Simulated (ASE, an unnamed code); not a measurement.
# A ladder of settings on GeNCa3/GeOCa3 superlattice along [110] (50 atoms)

One fixed geometry of GeNCa3/GeOCa3 superlattice along [110] (50 atoms) is solved on a ladder of settings. A setting counts as converged where the r.m.s. difference of forces stays under 1 % of the r.m.s. force.

Calculated with the unnamed code; Kohn-Sham DFT, PBE, PAW (set soft_2), plane waves.

## 1. Set-up

The cell holds 50 atoms: 10 Ge, 4 N, 30 Ca and 6 O. Cell: a = 4.728 Å, b = 6.686 Å, c = 33.574 Å, α = 90.0°, β = 90.0°, γ = 90.0°. It derives from Ca3GeN and Ca3GeO. Cubic perovskite-type lattice with in-plane constant 4.728 Å; 2 periods of GeNCa3 and 3 of GeOCa3 along [110], 1 x 1 in-plane cells; the two parts stretched along z by 1.0106 and 1.0; not relaxed, displaced by a Gaussian of 0.02 Å. Regions: GeNCa3, 20 atoms (4 Ge, 4 N and 12 Ca); GeOCa3, 30 atoms (6 O, 18 Ca and 6 Ge).

Structure file:

```xyz
50
Lattice="4.7280 0.0000 0.0000 0.0000 6.6864 0.0000 0.0000 0.0000 33.5738" Properties=species:S:1:pos:R:3 pbc="T T T"
Ge    4.7022    0.0031   33.5654
N     2.3767    6.6821    3.3547
Ca    4.7145    6.6747    3.3517
Ca    2.3859    5.0226    1.6666
Ca    2.3498    1.6764    1.7049
Ge    4.7098    3.3303    3.4057
N     2.3881    3.3464    6.7621
Ca    0.0007    3.3935    6.7624
Ca    2.3336    1.6906    5.0518
Ca    2.3896    5.0162    5.0851
Ge    0.0077    0.0227    6.7470
N     2.3648    6.6733   10.1396
Ca    4.7276    6.6485   10.1423
Ca    2.3972    5.0139    8.4576
Ca    2.3790    1.6862    8.4720
Ge    4.7202    3.3679   10.1279
O     2.3719    3.3334   13.5255
Ca    4.7148    3.3445   13.4886
Ca    2.3527    1.6602   11.8005
Ca    2.3388    5.0106   11.8264
Ge    0.0182    6.6727   13.5222
O     2.3606    6.6389   16.8584
Ca    0.0104    0.0017   16.8335
Ca    2.3631    5.0234   15.1545
Ca    2.3778    1.6724   15.1925
Ge    4.7186    3.3869   16.8399
O     2.3419    3.3561   20.2245
Ca    0.0174    3.2983   20.1946
Ca    2.3575    1.6842   18.4931
Ca    2.3682    5.0480   18.5233
Ge    4.7051    6.6772   20.2154
O     2.4044    6.6863   23.5204
Ca    4.7086    6.6843   23.4949
Ca    2.3776    5.0206   21.8864
Ca    2.4205    1.6496   21.8569
Ge    0.0137    3.3516   23.5493
O     2.3711    3.3362   26.8993
Ca    4.7248    3.3267   26.8986
Ca    2.3535    1.6718   25.2115
Ca    2.3391    5.0145   25.2330
Ge    0.0295    0.0120   26.8882
O     2.3771    0.0041   30.2147
Ca    0.0061    0.0345   30.2365
Ca    2.3625    5.0356   28.5578
Ca    2.3953    1.6340   28.5703
Ge    0.0016    3.3173   30.2281
N     2.3773    3.3488   33.5607
Ca    0.0052    3.3389   33.5482
Ca    2.3864    1.6874   31.8638
Ca    2.3809    5.0109   31.8769
```

Before any run, some limits are plain. The cell is under 6 Å thick along one periodic direction, so every atom has periodic images of itself close by, which move with it. The host structure and its lattice constant were typed by rule, without a check against the phase diagram.

## 2. Plane-wave single point

This run is the reference for what follows, at a cutoff of 420 eV.

File input.yaml:

```yaml
crystal:
  lattice:
    - [4.728, 0.0, 0.0]
    - [0.0, 6.6864, 0.0]
    - [0.0, 0.0, 33.57376]
  atoms:
    - { symbol: Ge, position: [0.99455, 0.00047, 0.99975] }
    - { symbol: "N", position: [0.50269, 0.99936, 0.09992] }
    - { symbol: Ca, position: [0.99714, 0.99825, 0.09983] }
    - { symbol: Ca, position: [0.50463, 0.75117, 0.04964] }
    [... 40 atom lines left out ...]
    - { symbol: Ca, position: [0.50661, 0.24437, 0.85097] }
    - { symbol: Ge, position: [0.00034, 0.49612, 0.90035] }
    - { symbol: "N", position: [0.50281, 0.50084, 0.99961] }
    - { symbol: Ca, position: [0.00111, 0.49935, 0.99924] }
    - { symbol: Ca, position: [0.50474, 0.25237, 0.94907] }
    - { symbol: Ca, position: [0.50357, 0.74941, 0.94946] }
kpoints:
  mp_grid: { grid: [3, 2, 1] }
hamiltonian:
  xc: pbe
scf:
  occupations: { method: fermi_dirac, width: 0.025 }
output:
  forces: true
  stress: true
  populations: true
  dos:
    method: { smearing: { sigma: 0.15 } }
    de: 0.1
    projected:
      site_lists:
        Ca: [Ca]
        Ge: [Ge]
        "N": ["N"]
        O: [O]
        GeNCa3: [0, 1, 2, 3, 4, 5, 6, 7, 8, 9, 10, 11, 12, 13, 14, 15, 18, 19, 46, 47]
        GeOCa3: [16, 17, 20, 21, 22, 23, 24, 25, 26, 27, 28, 29, 30, 31, 32, 33, 34, 35, 36, 37, 38, 39, 40, 41, 42, 43, 44, 45, 48, 49]
  eigenvalues: true
  write_density: true
  write_potential: true
  volumetric_format: npy
  elf: true
```

Started as:

```console
dft run input.yaml --threads 4 --pin off --max-ram 8192MiB --backend cpu --events-out ev --progress --plain --runs-dir out
```

Numbers of over 12 decimals in the logs are rounded to 6 here.

The program printed:

```text
Engine: dft, aarch64-unknown-linux-gnu
Pseudopotentials: kind: paw
Pseudopotential: Ge, paw, valence charge 14, recommended cutoff 420 eV (normal), Ge.paw
Pseudopotential: N, paw, valence charge 5, recommended cutoff 420 eV (normal), N.paw
Pseudopotential: Ca, paw, valence charge 10, recommended cutoff 420 eV (normal), Ca.paw
Pseudopotential: O, paw, valence charge 6, recommended cutoff 420 eV (normal), O.paw
Functional definition: PBE
  parameter kappa = 0.804
  parameter beta = 0.066725
  exchange = pbe_x(kappa = kappa, mu = beta*pi^2/3)
  correlation = pbe_c(beta = beta)
Crystal: 50 atoms, lattice volume = 1061.377 Å³
Basis set: ecut = 420 eV, 20761 PW (Γ), exchange–correlation on 64×90×450 points (8 copies of the dense FFT grid, shifted against one another)
Bands: 298, of which v1, the nominal top of the filled ones, is band 248 counted from 1 (247 counted from 0)
Symmetry: 1 space group operations
Space group: P1 (ITA 1), of the structure as read, at distance tolerance 1.0e-4 Å
k-points: 4 of 6 (time reversal used)
Non-local potential: Ge, projectors of the file, l = 0: 2, l = 1: 2, l = 2: 3, l = 3: 1
Non-local potential: N, projectors of the file, l = 0: 2, l = 1: 2, l = 2: 1
Non-local potential: Ca, projectors of the file, l = 0: 3, l = 1: 2, l = 2: 2
Non-local potential: O, projectors of the file, l = 0: 2, l = 1: 2, l = 2: 1
PAW form: soft (Blöchl's): semilocal exchange-correlation on the pseudo side does not see the compensation charge
PAW one-centre angular grid: Ge, 590 points (default); XC on 64 Gauss nodes
PAW one-centre angular grid: N, 110 points (default); XC on 64 Gauss nodes
PAW one-centre angular grid: Ca, 110 points (default); XC on 64 Gauss nodes
PAW one-centre angular grid: O, 110 points (default); XC on 64 Gauss nodes
Initial density: superposition of atomic densities (neutral atoms: chi_scale 0, normalization atom), corrected by the library's trained network
Initial wavefunctions: pseudopotential atomic-orbital guess
Functional: x = pbe(κ = 0.804, μ = 0.219515), c = pbe(β = 0.066725)
SCF iter   1: F=—  HF=-102442.885806 eV  |F-HF|=—  |Δ(HF+E_count)|=         —  Δρ=2.67e-3  dr2=1.13e0  ethr=1.77e-3  ⟨swp⟩=10.2  Hψ=5693  notcnv=0  defer=45
preconditioner: auto → Kerker (q_TF=auto, 2.403 Å⁻¹)  [metal: Δε(μ)=0.025 eV  Ē_g=18.240 eV  σ=0.025 eV  W_gap=0.25  n_scr=250 (ndim 8)  ℏωp=23.8 eV  f_vac=0.000  D(μ)=21.62/eV (n_scr^D=138)]
SCF iter   2: F=—  HF=-102442.858355 eV  |F-HF|=—  |Δ(HF+E_count)|=   2.75e-2  Δρ=1.58e-3  dr2=6.49e-1  ethr=2.28e-4  ⟨swp⟩=1.2  Hψ=1374  notcnv=0  defer=94
SCF iter   3: F=—  HF=-102442.845050 eV  |F-HF|=—  |Δ(HF+E_count)|=   1.33e-2  Δρ=1.99e-3  dr2=2.61e-1  ethr=1.31e-4  ⟨swp⟩=2.0  Hψ=1192  notcnv=0  defer=106
SCF iter   4: F=—  HF=-102442.831505 eV  |F-HF|=—  |Δ(HF+E_count)|=   1.35e-2  Δρ=6.41e-4  dr2=4.59e-2  ethr=5.27e-5  ⟨swp⟩=2.0  Hψ=1319  notcnv=0  defer=127
SCF iter   5: F=—  HF=-102442.829751 eV  |F-HF|=—  |Δ(HF+E_count)|=   1.75e-3  Δρ=5.85e-4  dr2=3.35e-2  ethr=9.24e-6  ⟨swp⟩=2.0  Hψ=1314  notcnv=0  defer=127
SCF iter   6: F=—  HF=-102442.828514 eV  |F-HF|=—  |Δ(HF+E_count)|=   1.24e-3  Δρ=1.92e-4  dr2=9.01e-3  ethr=6.76e-6  ⟨swp⟩=2.0  Hψ=1296  notcnv=0  defer=127
SCF iter   7: F=—  HF=-102442.828430 eV  |F-HF|=—  |Δ(HF+E_count)|=   8.42e-5  Δρ=1.50e-4  dr2=1.92e-3  ethr=1.82e-6  ⟨swp⟩=1.5  Hψ=1129  notcnv=0  defer=141
SCF iter   8: F=—  HF=-102442.828319 eV  |F-HF|=—  |Δ(HF+E_count)|=   1.11e-4  Δρ=1.12e-4  dr2=1.54e-3  ethr=3.87e-7  ⟨swp⟩=2.0  Hψ=1314  notcnv=0  defer=141
SCF iter   9: F=—  HF=-102442.828251 eV  |F-HF|=—  |Δ(HF+E_count)|=   6.75e-5  Δρ=3.67e-5  dr2=3.67e-4  ethr=3.11e-7  ⟨swp⟩=2.0  Hψ=1186  notcnv=0  defer=141
SCF iter  10: F=—  HF=-102442.828233 eV  |F-HF|=—  |Δ(HF+E_count)|=   1.85e-5  Δρ=2.96e-5  dr2=1.11e-4  ethr=7.41e-8  ⟨swp⟩=2.5  Hψ=1469  notcnv=0  defer=156
SCF iter  11: F=—  HF=-102442.828220 eV  |F-HF|=—  |Δ(HF+E_count)|=   1.32e-5  Δρ=2.04e-5  dr2=5.53e-5  ethr=2.24e-8  ⟨swp⟩=2.0  Hψ=1753  notcnv=0  defer=156
SCF iter  12: F=—  HF=-102442.827269 eV  |F-HF|=—  |Δ(HF+E_count)|=   9.51e-4  Δρ=1.45e-5  dr2=1.65e-5  ethr=1.12e-8  ⟨swp⟩=2.0  Hψ=2083  notcnv=0  defer=161
SCF iter  13: F=—  HF=-102442.827268 eV  |F-HF|=—  |Δ(HF+E_count)|=   4.21e-7  Δρ=1.13e-5  dr2=4.47e-6  ethr=3.33e-9  ⟨swp⟩=2.0  Hψ=1308  notcnv=0  defer=161
SCF iter  14: F=—  HF=-102442.827268 eV  |F-HF|=—  |Δ(HF+E_count)|=   5.44e-7  Δρ=4.31e-6  dr2=6.07e-7  ethr=9.01e-10  ⟨swp⟩=2.0  Hψ=1708  notcnv=0  defer=161
SCF iter  15: F=—  HF=-102442.827268 eV  |F-HF|=—  |Δ(HF+E_count)|=   3.26e-9  Δρ=2.43e-6  dr2=2.34e-7  ethr=1.22e-10  ⟨swp⟩=2.0  Hψ=1305  notcnv=0  defer=161
SCF iter  16: F=-102442.827268 eV  HF=-102442.827268 eV  |F-HF|=8.82e-8  |Δ(HF+E_count)|=   3.70e-9  Δρ=1.96e-6  dr2=9.91e-8  ethr=2.02e-11  ⟨swp⟩=16.2  Hψ=8407  notcnv=0
SCF 1 converged in 16 iterations: F = -102442.827268 eV  dr2 = 9.91e-8
  greatest PAW one-centre occupation: 0.998 electrons in one spin orbital (limit 2), on the Ge atom at site 10 (counted from 0), in its partial waves of l = 2
SCF converged after 16 iterations
Free energy (F): -102442.827268 eV
Harris-Foulkes:  -102442.827268 eV  (|F-HF|=8.82e-8)
Internal energy: -102442.779993 eV  (E = F + TS)
E sigma→0 (E₀):  -102442.803630 eV
Entropy (-TS):   -0.047274 eV (-0.945 meV/atom)
Fermi energy:    8.380340 eV
--- Per-component energies (eV) ---
  E_band       = -5179.451727
  E_kinetic    = 11071.918531
  E_local      = -47794.460173  (includes V_loc(G=0)·N_el)
  E_nonlocal   = 6558.319056
  E_hartree    = 18512.863079
  E_xc         = -5582.990027
  E_vxc        = -6688.843557  (∫ρ·V_xc dr)
  E_paw        = -47403.849896  (= ΣΔE_a)
  E_vpaw       = -5352.125999  (= ΣTr[D̂ρ^β])
  E_aug_tail   = 0.018017  (compensation charges beyond the density's cutoff)
  E_ewald      = -37804.598579
  E_smearing   = -0.047274  (= −TS)
  E_closure    = -0.000000  (closes the sum)
  Σ components = -102442.827268   (vs F -102442.827268, Δ=0.00e0)
--- Forces (eV/Å), atoms counted from 1 ---
  atom   1  Ge     0.08468069    -0.00286530    -0.26719754
  atom   2  N     -0.11859248     0.02115271     0.13040806
  atom   3  Ca     0.16713840    -0.01114863     0.05591700
  atom   4  Ca    -0.07351796    -0.01537726     0.03466738
  atom   5  Ca     0.02350239     0.05663116    -0.20629027
  atom   6  Ge     0.04612778     0.05266091    -0.07834470
  atom   7  N     -0.12570675     0.02793010     0.00452100
  atom   8  Ca     0.13688262    -0.19108802     0.05497943
  atom   9  Ca     0.06922558    -0.08765501     0.09948184
  atom  10  Ca    -0.08062393     0.13934667    -0.18818911
  atom  11  Ge    -0.00750764    -0.02465626     0.02573236
  atom  12  N     -0.00322068     0.05699569     0.38349637
  atom  13  Ca     0.01954338     0.10559104     0.00087810
  atom  14  Ca    -0.09739254    -0.02055784     0.00924620
[...]
atom  49  Ca    -0.06796086     0.40081205     0.65062962
  atom  50  Ca    -0.04540317    -0.37867091     0.48616571
  max |Σ_I F_I| component: 3.79e-5 eV/Å
--- Stress (GPa, compression-positive) ---
        0.997044      -0.000103       0.005519
       -0.000103       1.495976       0.022727
        0.005519       0.022727       1.270760
  P = ⅓ Tr σ = 1.2546 GPa (12.546 kbar)
--- Band table (eV) ---
  k-point 0: bands = ["-32.8249", "-32.7608", "-32.7277", "-32.6980", [... 282 levels ...], "11.1206", "11.1368", "11.1725", "11.1911", "11.3208", "11.3741", "11.3998", "11.4690", "11.4826", "11.6010", "11.7350", "11.7424"]
[...]
--- Löwdin populations: 50 sites ---
  site symbol       q [e]
     0     Ge     15.8667
     1      N      6.7735
     2     Ca      8.4639
[...]
49     Ca      8.4754
  spilling = 0.021380 (of n_electrons = 496.000000)
```

Run time: 93 s. Hardware: 4 threads of Arm Neoverse V2, shared host; peak memory 4.4 GiB.

Reading the cycles: dr2 is the Hartree energy of the density residual (eV), the measure of convergence; HF is the Harris–Foulkes estimate of the energy, which meets the free energy F at convergence.

Numbers from this run:

```yaml
free_energy: -102442.8273 eV
free_energy_per_atom: -2048.8565 eV/atom
scf_cycles: 16
pressure: 1.255 GPa
r_m_s_force_component: 0.1635 eV/Å
longest_force: 0.7672 eV/Å
fermi_energy: 8.38 eV
levels_partly_filled_by_over_2_per_cent: 12
spilling_of_the_projection: 0.02138
```

The r.m.s. force component of 0.16 eV/Å and the pressure of 1.3 GPa set the scale for the differences below.

## 3. Cutoff 250 eV

The basis is cut, and this run measures the price in accuracy. It goes from 420 to 250 eV.

Changes to input.yaml since step 2:

```diff
@@ -29,5 +29,3 @@
   eigenvalues: true
-  write_density: true
-  write_potential: true
-  volumetric_format: npy
-  elf: true
+basis:
+  ecutwfc: "250 eV"
```

The program printed:

```text
Warning: basis.ecutwfc = 250 eV is below the records' recommended 420 eV, and the density's cutoff is lower with it unless basis.ecutrho_ratio is high enough to keep the records' density cutoff: compare with a run at a higher cutoff
[...]
Crystal: 50 atoms, lattice volume = 1061.377 Å³
Basis set: ecut = 250 eV, 9511 PW (Γ), exchange–correlation on 50×72×360 points (8 copies of the dense FFT grid, shifted against one another)
Bands: 298, of which v1, the nominal top of the filled ones, is band 248 counted from 1 (247 counted from 0)
Symmetry: 1 space group operations
[...]
k-points: 4 of 6 (time reversal used)
[...]
SCF iter   1: F=—  HF=-102411.216474 eV  |F-HF|=—  |Δ(HF+E_count)|=         —  Δρ=2.29e-2  dr2=3.69e0  ethr=1.77e-3  ⟨swp⟩=9.2  Hψ=5305  notcnv=0  defer=62
[...]
SCF iter  16: F=-102409.475365 eV  HF=-102409.475365 eV  |F-HF|=8.30e-8  |Δ(HF+E_count)|=   1.29e-8  Δρ=7.58e-7  dr2=8.77e-8  ethr=2.02e-11  ⟨swp⟩=12.0  Hψ=5539  notcnv=0
SCF 1 converged in 16 iterations: F = -102409.475365 eV  dr2 = 8.77e-8
[...]
SCF converged after 16 iterations
Free energy (F): -102409.475365 eV
[...]
Internal energy: -102409.427217 eV  (E = F + TS)
E sigma→0 (E₀):  -102409.451291 eV
Entropy (-TS):   -0.048148 eV (-0.963 meV/atom)
Fermi energy:    8.397724 eV
[...]
--- Forces (eV/Å), atoms counted from 1 ---
  atom   1  Ge     0.07176006    -0.00458115    -0.27016690
  atom   2  N     -0.12025882     0.02054745     0.13626484
  atom   3  Ca     0.17483274    -0.01207078     0.05093286
  atom   4  Ca    -0.06764373    -0.01652879     0.03329906
  atom   5  Ca     0.01954083     0.06692132    -0.20705288
  atom   6  Ge     0.03645001     0.04932343    -0.07205083
  atom   7  N     -0.12687324     0.01446603     0.00711391
  atom   8  Ca     0.14337759    -0.18123787     0.05474720
  atom   9  Ca     0.06086671    -0.08945771     0.09314176
  atom  10  Ca    -0.07591502     0.14332586    -0.18964121
  atom  11  Ge    -0.00856022    -0.02020120     0.02890060
  atom  12  N     -0.00382601     0.05526390     0.35852455
  atom  13  Ca     0.02008611     0.09946717     0.00552681
  atom  14  Ca    -0.09153564    -0.02529943     0.00693288
[...]
atom  49  Ca    -0.06475928     0.37686687     0.61792684
  atom  50  Ca    -0.04293429    -0.35327420     0.45506844
  max |Σ_I F_I| component: 1.42e-4 eV/Å
--- Stress (GPa, compression-positive) ---
        2.167559      -0.000110       0.004001
       -0.000110       2.612803       0.025479
        0.004001       0.025479       2.149254
  P = ⅓ Tr σ = 2.3099 GPa (23.099 kbar)
--- Band table (eV) ---
[...]
--- Löwdin populations: 50 sites ---
  site symbol       q [e]
     0     Ge     15.8646
     1      N      6.7989
     2     Ca      8.4633
[...]
49     Ca      8.4750
  spilling = 0.020756 (of n_electrons = 496.000000)
```

Wall time 52 s (4 threads); peak memory 2.3 GiB; 2.6 min of CPU time.

The program notes that the cutoff lies under the one recommended for these potentials.

Forces differ from the reference by 11 meV/Å r.m.s., 6.6 % of their size, far over a tolerance of 1 %; the energy by +667 meV/atom and the pressure by +1.1 GPa. The setting is coarser than the default on purpose.

## 4. K-mesh 4×3×2

A denser mesh tests the sampling of the Brillouin zone.

Changes to input.yaml since step 3:

```diff
@@ -8,3 +8,3 @@
 kpoints:
-  mp_grid: { grid: [3, 2, 1] }
+  mp_grid: { grid: [4, 3, 2] }
 hamiltonian:
@@ -18,3 +18,3 @@
   dos:
-    method: { smearing: { sigma: 0.15 } }
+    method: { smearing: { sigma: 0.1 } }
     de: 0.1
@@ -29,3 +29 @@
   eigenvalues: true
-basis:
-  ecutwfc: "250 eV"
```

The program printed:

```text
[...]
Crystal: 50 atoms, lattice volume = 1061.377 Å³
Basis set: ecut = 420 eV, 20761 PW (Γ), exchange–correlation on 64×90×450 points (8 copies of the dense FFT grid, shifted against one another)
Bands: 298, of which v1, the nominal top of the filled ones, is band 248 counted from 1 (247 counted from 0)
Symmetry: 1 space group operations
[...]
k-points: 14 of 24 (time reversal used)
[...]
SCF iter   1: F=—  HF=-102443.058412 eV  |F-HF|=—  |Δ(HF+E_count)|=         —  Δρ=2.21e-3  dr2=1.25e0  ethr=1.77e-3  ⟨swp⟩=9.0  Hψ=18818  notcnv=0  defer=234
[...]
SCF iter  16: F=—  HF=-102443.010477 eV  |F-HF|=—  |Δ(HF+E_count)|=   1.92e-9  Δρ=1.12e-6  dr2=1.82e-7  ethr=8.87e-11  ⟨swp⟩=2.0  Hψ=4548  notcnv=0  defer=570
SCF iter  17: F=-102443.010477 eV  HF=-102443.010477 eV  |F-HF|=8.45e-8  |Δ(HF+E_count)|=   8.38e-9  Δρ=9.47e-7  dr2=8.78e-8  ethr=2.02e-11  ⟨swp⟩=12.3  Hψ=17813  notcnv=0
SCF 1 converged in 17 iterations: F = -102443.010477 eV  dr2 = 8.78e-8
[...]
SCF converged after 17 iterations
Free energy (F): -102443.010477 eV
[...]
Internal energy: -102442.966252 eV  (E = F + TS)
E sigma→0 (E₀):  -102442.988364 eV
Entropy (-TS):   -0.044226 eV (-0.885 meV/atom)
Fermi energy:    8.324744 eV
[...]
Σ components = -102443.010477   (vs F -102443.010477, Δ=0.00e0)
--- Forces (eV/Å), atoms counted from 1 ---
  atom   1  Ge     0.08457100    -0.00256559    -0.21084638
  atom   2  N     -0.12731993     0.01377866     0.15897812
  atom   3  Ca     0.16858634    -0.01190932     0.03823625
  atom   4  Ca    -0.07746919    -0.01058128     0.02723884
[...]
atom  50  Ca    -0.04443572    -0.39964993     0.48173793
  max |Σ_I F_I| component: 1.50e-4 eV/Å
--- Stress (GPa, compression-positive) ---
        1.074994      -0.000879       0.005599
       -0.000879       1.539011       0.021112
        0.005599       0.021112       1.174851
  P = ⅓ Tr σ = 1.2630 GPa (12.630 kbar)
--- Band table (eV; the first three rows and the last of 14) ---
[...]
--- Löwdin populations: 50 sites ---
  site symbol       q [e]
     0     Ge     15.8602
     1      N      6.7710
     2     Ca      8.4697
[...]
49     Ca      8.4770
  spilling = 0.021333 (of n_electrons = 496.000000)
```

Run time: 4.8 min. Hardware: 4 threads; peak memory 6.6 GiB; 19 min of CPU time.

Forces differ from the reference by 14 meV/Å r.m.s., 8.7 % of their size, far over a tolerance of 1 %; the energy by -3.7 meV/atom. It took 4.8 min and 17 cycles; the reference's time can't be set against it, since the two runs asked for unlike analyses. This is the tighter run, so the reference isn't converged in this setting (nor is this run shown to be).

[end of part 1 of 3]

[Logs are printed without paths, hosts, clocks, repeated set-up lines and the standing remarks that a program may print on its own settings, such as how far it seeks lower states.]

[Hosts, paths, dates, database ids (printed as entryN), source tags and the programs' standing remarks are cut or masked in the printed files.]
